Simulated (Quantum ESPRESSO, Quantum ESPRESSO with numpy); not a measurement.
# LiCl: deformation potentials from strained cells, part 2 of 2

Wanted: volume and shear deformation potentials of LiCl, with elastic constants from the same runs.

Quantum ESPRESSO 7.5; DFT LDA, scalar-relativistic, plane waves, PseudoDojo norm-conserving pseudopotentials.

So far. Step 10 (Ground state of the strained cell: along z, -1 %): The run ends at a pressure of -2.97 GPa. Step 12 (Ground state of the strained cell: shear along [111] …): The run ends at a pressure of -3.23 GPa.

The database entry behind the starting cell differs from later determinations by our own check (0.1 to 0.3 % short, probably kX units), so it need not match the best structure at ambient conditions.

## (14) Ground state of the strained cell: shear along [111], -1 %

The cell differs from the one that the last finished run ended in (a 3.664 → 3.591 Å, b 3.664 → 3.591 Å, c 3.664 → 3.591 Å, α 58.7 → 61.3°, β 58.7 → 61.3°, γ 58.7 → 61.3°).

scf.in

```
 &control
    calculation='scf',
    prefix='x',
    outdir='./tmp',
    pseudo_dir='./pseudo',
    tprnfor=.true.,
    tstress=.true.,
 /
 &system
    ibrav=0,
    nat=2,
    ntyp=2,
    ecutwfc=74.0,
    occupations='fixed',
    nbnd=7,
 /
 &electrons
    conv_thr=1.0d-10,
    mixing_beta=0.7,
    electron_maxstep=100,
 /
ATOMIC_SPECIES
 Li      6.9400  Li.upf
 Cl     35.4500  Cl.upf
CELL_PARAMETERS angstrom
    -0.051295400    2.539122300    2.539122300
     2.539122300   -0.051295400    2.539122300
     2.539122300    2.539122300   -0.051295400
ATOMIC_POSITIONS crystal
 Li     0.000000000   0.000000000   0.000000000
 Cl     0.500000000   0.500000000   0.500000000
K_POINTS automatic
 6 6 6 0 0 0
```

On the command line:

```console
$ OMP_NUM_THREADS=1 mpirun -n 4 pw.x -nk 4 -in scf.in > scf.out
```

Elapsed: 4.2 s, on 4 MPI ranks of Intel Xeon Platinum 8259CL at 2.50GHz (Skylake/Cascade Lake), shared host; peak memory 0.38 GiB; 16 s of CPU time.

The run ends at a pressure of -3.23 GPa.

## (15) Strained cell: shear along [111], -1 %

bands.in

```
 &control
  verbosity = 'high'
    calculation='bands',
    prefix='x',
    outdir='./tmp',
    pseudo_dir='./pseudo',
 /
 &system
  nbnd = 11
    ibrav=0,
    nat=2,
    ntyp=2,
    ecutwfc=74.0,
    occupations='fixed',
 /
 &electrons
  diago_full_acc = .true.
  diago_thr_init = 1.0d-9
    conv_thr=1.0d-10,
    mixing_beta=0.7,
    electron_maxstep=100,
 /
ATOMIC_SPECIES
 Li      6.9400  Li.upf
 Cl     35.4500  Cl.upf
CELL_PARAMETERS angstrom
    -0.051295400    2.539122300    2.539122300
     2.539122300   -0.051295400    2.539122300
     2.539122300    2.539122300   -0.051295400
ATOMIC_POSITIONS crystal
 Li     0.000000000   0.000000000   0.000000000
 Cl     0.500000000   0.500000000   0.500000000
K_POINTS crystal
 11
   0.000000000  0.000000000  0.000000000 1
   0.000000000  0.500000000  0.000000000 1
   0.500000000  0.000000000  0.000000000 1
   0.000000000  0.000000000  0.500000000 1
   0.500000000  0.500000000  0.500000000 1
   0.000000000 -0.076614393  0.076614393 1
  -0.076614393  0.000000000  0.076614393 1
  -0.076614393  0.076614393  0.000000000 1
  -0.076614393 -0.153228785 -0.076614393 1
  -0.076614393 -0.076614393 -0.153228785 1
  -0.153228785 -0.076614393 -0.076614393 1
```

On the command line:

```console
$ OMP_NUM_THREADS=1 mpirun -n 4 pw.x -nk 4 -in bands.in > bands.out
```

Wall time 2.4 s (4 MPI ranks); peak memory 0.38 GiB; 8.9 s of CPU time.

From the highest filled level of the list; bands 1 to 5 are filled. Levels at the listed points:

```tsv
k1	k2	k3	band 3 (eV)	band 4 (eV)	band 5 (eV)	band 6 (eV)	band 7 (eV)	band 8 (eV)
0	0	0	-0.1765	-0.1765	0	5.865	11.3	11.3
0	0.5	0	-3.025	-0.3878	-0.3	6.319	8.974	9.239
0.5	0	0	-3.025	-0.3878	-0.3	6.319	8.974	9.239
0	0	0.5	-3.025	-0.3878	-0.3	6.319	8.974	9.239
0.5	0.5	0.5	-2.983	-0.4707	-0.4707	6.138	8.824	8.824
0	-0.0766	0.0766	-0.6493	-0.2998	-0.0361	6.365	10.55	11.23
-0.0766	0	0.0766	-0.6493	-0.2998	-0.0361	6.365	10.55	11.23
-0.0766	0.0766	0	-0.6493	-0.2998	-0.0361	6.365	10.55	11.23
-0.0766	-0.1532	-0.0766	-0.5948	-0.2458	-0.1685	6.358	10.71	11.39
-0.0766	-0.0766	-0.1532	-0.5948	-0.2458	-0.1685	6.358	10.71	11.39
-0.1532	-0.0766	-0.0766	-0.5948	-0.2458	-0.1685	6.358	10.71	11.39
```

## (16) Deformation potentials

Levels of different cells share no zero. Differences between bands need none; single edges are taken against the potential at the nuclei and a deep semicore band.

This step: DFT LDA, scalar-relativistic, plane waves, PseudoDojo norm-conserving pseudopotentials (Quantum ESPRESSO with numpy post-processing).

Numbers from this step:

```yaml
bulk_modulus: 26 GPa
conduction_volume_potential: -4.15 eV, from the deepest semicore band
valence_volume_potential: 1.579 eV, from the deepest semicore band
c11: 44.4 GPa
c12: 16.8 GPa
c44: 23.8 GPa
u_of_the_l_valleys: 7.109 eV, Herring-Vogt Xi_u of that conduction valley
effective_acoustic_potentials: 4.15 eV, electrons, as the scattering model takes them: the volume part, with a shear part where a uniaxial potential or b and d were obtained; below cubic symmetry the r.m.s. over the strain directions that were run, each counted once
volume_deformation_potential_of_the_gap: -5.729 eV, dE_gap/dlnV
pressure_coefficient_of_the_gap: 220.3 meV/GPa
```

Central differences at +-0.01; hydro per unit volume strain; trig: xy = yz = xz; mean over a degenerate set; potential at the nuclei: smooth potential under a Gaussian of 0.2 Å, mean over atoms; neither reference gives absolute potentials. Deformation, by row:

```tsv
strain	band	point	kx (Å⁻¹)	ky (Å⁻¹)	kz (Å⁻¹)	dE/d(strain), from the electrostatic potential at the nuclei (eV)	the same from the deepest semicore band (eV)	lowest branch less the mean (eV)	highest branch less the mean (eV)
hydro	conduction	Γ	0	0	0	-5.342	-4.15	-	-
hydro	conduction	L	-0.612	0.612	-0.612	-0.643	0.549	-	-
hydro	valence	Γ-K 0.20	0	0.188	-0.188	0.387	1.579	-	-
zz	conduction	Γ	0	0	0	-5.339	-4.144	-	-
zz	conduction	L	-0.612	0.612	-0.612	-0.642	0.554	-	-
zz	valence	Γ-K 0.20	0	0.188	-0.188	0.695	1.89	-	-
zz	valence	Γ-K 0.20	0.188	-0.188	0	-0.237	0.958	-	-
trig	conduction	Γ	0	0	0	-0.039	-0.042	-	-
trig	conduction	L	-0.612	0.612	-0.612	-4.754	-4.757	-	-
trig	conduction	L	-0.612	-0.612	-0.612	14.2	14.2	-	-
trig	valence	Γ-K 0.20	0	0.188	-0.188	-4.612	-4.615	-	-
trig	valence	Γ-K 0.20	-0.188	0	-0.188	5.746	5.743	-	-
```

One per cent more volume, by uniform scaling, moves the gap of 5.98 eV by -57 meV.

## (17) Outcome

| Item | Value |
| --- | --- |
| bulk modulus | 26 GPa |
| conduction volume potential | -4.15 eV, from the deepest semicore band |
| valence volume potential | 1.579 eV, from the deepest semicore band |
| C11 | 44.4 GPa |
| C12 | 16.8 GPa |
| C44 | 23.8 GPa |
| Ξu of the L valleys | 7.109 eV, Herring-Vogt Xi_u of that conduction valley |
| effective acoustic potentials | 4.15 eV, electrons, as the scattering model takes them: the volume part, with a shear part where a uniaxial potential or b and d were obtained; below cubic symmetry the r.m.s. over the strain directions that were run, each counted once |
| volume deformation potential of the gap | -5.729 eV, dE_gap/dlnV |
| pressure coefficient of the gap | 220.3 meV/GPa |

The gap changes by -5.73 eV per unit of uniform volume strain, and by 220 meV per GPa of hydrostatic pressure. Uniform shrinking of the cell opens the gap. Strain of the matching symmetry splits the higher L valleys, which are nearly empty at low doping. Differences between bands need no reference. Shifts of a single edge depend on the reference, and neither one used here is absolute. A valley off the symmetry points is so flat that its masses mean little at room temperature.

[Launcher and loader lines and one remark on files are left out of these logs.]

[Logs are printed without paths, hosts, clocks, repeated set-up lines and the standing remarks that a program may print on its own settings, such as how far it seeks lower states.]

[Hosts, paths, dates, database ids (printed as entryN), source tags and the programs' standing remarks are cut or masked in the printed files.]
